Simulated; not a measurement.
Two G0W0 runs on GeSe (Pnma).

The database entry behind the starting cell differs from later determinations by our own check (about 0.3 % short), so it need not match the best structure at ambient conditions.

The structure is orthorhombic, space group Pnma (No. 62). Conventional cell: a = 10.790 Å, b = 3.820 Å, c = 4.380 Å, α = 90.00°, β = 90.00°, γ = 90.00°. Ge has 3 Se at 2.54 to 2.58 Å nearest. Se has 3 Ge at 2.54 to 2.58 Å nearest. Farther neighbours and most contacts between anions are not listed.

```xyz
8
Lattice="10.7900 0.0000 0.0000 0.0000 3.8200 0.0000 0.0000 0.0000 4.3800" Properties=species:S:1:pos:R:3 pbc="T T T"
Ge    1.3056    2.8650    3.9157
Ge    6.7006    2.8650    2.6543
Ge    4.0894    0.9550    1.7257
Ge    9.4844    0.9550    0.4643
Se    9.1931    2.8650    2.1769
Se    3.7981    2.8650    0.0131
Se    6.9919    0.9550    4.3669
Se    1.5969    0.9550    2.2031
```

The cell and positions come from the Crystallography Open Database and are kept as given unless a step says otherwise. PAW set soft_2, made with PBE.

The first (start PBE, 2×4×4 mesh, 1159 empty bands, screening to 200 eV; 1 × NVIDIA H100 80GB HBM3 (shared by 3 runs) with 3 threads of AMD EPYC 7R13 (Zen 3), shared host) gave, on its mesh: starting gap 0.73 eV, G0W0 gap 1.17 eV, RPA ε∞ (mean) 16.28, 63 s.

The second gave: starting gap 0.73 eV, G0W0 gap 1.11 eV, RPA ε∞ (mean) 16.28, 24 s.

What was changed in the input? Choose among start, files, mesh, bands and cutoff, frequency model or another key.

Changed: empty bands from 1159 to 538 and screening cutoff (eV) from 200.0 to 120. The starting gap stayed, which rules out the functional and points to the GW step. Other changes could give like numbers; this is the one that was made.

Limits: not at the basis limit; no spin-orbit coupling; coarse k mesh.

[Paths, hosts, dates, memory and timing lines, banners, echoed tables and standing remarks are left out of the program output.]

[Logs are printed without paths, hosts, clocks, repeated set-up lines and the standing remarks that a program may print on its own settings, such as how far it seeks lower states.]

[Runs of the session that timed out or met a known fault of the program may be left out.]

[Cells called generated may have been cut or substituted from an entry of the Crystallography Open Database or the Materials Project.]

[Hosts, paths, dates, database ids (printed as entryN), source tags and the programs' standing remarks are cut or masked in the printed files.]
